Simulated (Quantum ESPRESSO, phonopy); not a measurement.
# KCl: highest at Gamma without the LO-TO term against volume, fitted and tested on a withheld row

System: KCl, 1 K and 1 Cl in the cell, space group Fm-3m. From the study “KCl (Fm-3m): a volume series of phonon spectra”.

Method: DFT PBE, scalar-relativistic, plane waves, GBRV ultrasoft pseudopotentials (Quantum ESPRESSO 7.5). Settings shared by all rows: cutoff 40 Ry. The printed pressures lie 0.63 GPa below −dE/dV of the same runs on average, in a series that spans 1.4 GPa: energy and stress disagree, as they do when the basis is incomplete, so the pressures are not converged, and volume, bulk modulus and expansion from the fit are rough. The supercell is 7.4 Å across at its narrowest and was not tested against a larger one: only its own wavevectors are exact, and acoustic branches between them, with the entropy at low temperature, can be off.

Computed values, one withheld:

| volume (Å³/atom) | highest at Gamma without the LO-TO term (cm⁻¹) |
| --- | --- |
| 30.356 | 147.83 |
| 30.826 | ? |
| 31.295 | 137.81 |
| 31.765 | 132.88 |
| 32.234 | 128.14 |
| 32.86 | 121.95 |

Q: Choose a law, fit it, and give the withheld highest at Gamma without the LO-TO term (volume = 30.826 Å³/atom).

**Law.** A mode with a constant Grüneisen parameter γ obeys ln ω = const − γ ln V, a straight line in u = ln(V/31.765). In symbols, ln ω = c0 + c1 u, with highest at Gamma without the LO-TO term in cm⁻¹.

**Fit.** Least squares on 5 rows: the means are -0.002346 for u and 4.89362 for ln ω; the sums about the means are Sxx = 0.00361666 and Sxy = -0.00877559. So c1 = Sxy/Sxx = -2.4264 and c0 = 4.89362 − c1 × (-0.002346) = 4.8879.

| volume (Å³/atom) | u | ln ω | computed | fit | computed − fit |
| --- | --- | --- | --- | --- | --- |
| 30.356 | -0.045371 | 4.9961 | 147.83 | 148.115 | -0.285 |
| 31.295 | -0.014907 | 4.9259 | 137.81 | 137.561 | 0.249 |
| 31.765 | 0 | 4.8894 | 132.88 | 132.675 | 0.205 |
| 32.234 | 0.014657 | 4.8531 | 128.14 | 128.039 | 0.101 |
| 32.86 | 0.033891 | 4.8036 | 121.95 | 122.201 | -0.251 |

The slope gives γ = −c1 = 2.43: the frequency falls as the cell expands.

**Prediction.** At volume = 30.826 Å³/atom, u = -0.030007, the fit gives ln ω = 4.9607, so the law predicts 142.695 cm⁻¹. The computed value is 142.73 cm⁻¹, 0.035 above the prediction (under 0.1 % of it). The row lies between fitted rows, so this is an interpolation.

Wall times in the study that this comes from, which may hold more runs than are used here (PBE, KCl, cutoff 40 Ry), on shared hosts:

| program | run | atoms | k-mesh | supercell | hardware | runs | wall time |
| --- | --- | --- | --- | --- | --- | --- | --- |
| Quantum ESPRESSO's pw.x | SCF | 2 | 6×6×6 | – | 8 MPI ranks of AMD EPYC 7R43 (Zen 3) | 7 | 5.7 to 7.4 s each |
| Quantum ESPRESSO's pw.x | cell relaxation | 2 | 6×6×6 | – | 8 MPI ranks of AMD EPYC 7R43 (Zen 3) | 1 | 23 s |
| Quantum ESPRESSO's ph.x | phonons by linear response | 2 | 6×6×6 | – | 8 MPI ranks of AMD EPYC 7R43 (Zen 3) | 6 | 49 to 70 s each |
| Quantum ESPRESSO's pw.x | SCF | 16 in the unit cell | 3×3×3 | 2×2×2 | 4 MPI ranks of AMD EPYC 7R43 (Zen 3) | 7 | 2.9 to 4.3 min each |

Each time is that of one step. Some steps read the files of earlier runs, which need not all be listed here.

[Hosts, paths, dates, database ids (printed as entryN), source tags and the programs' standing remarks are cut or masked in the printed files.]

[A step with changed settings may run another functional than the one named; its input shows which.]
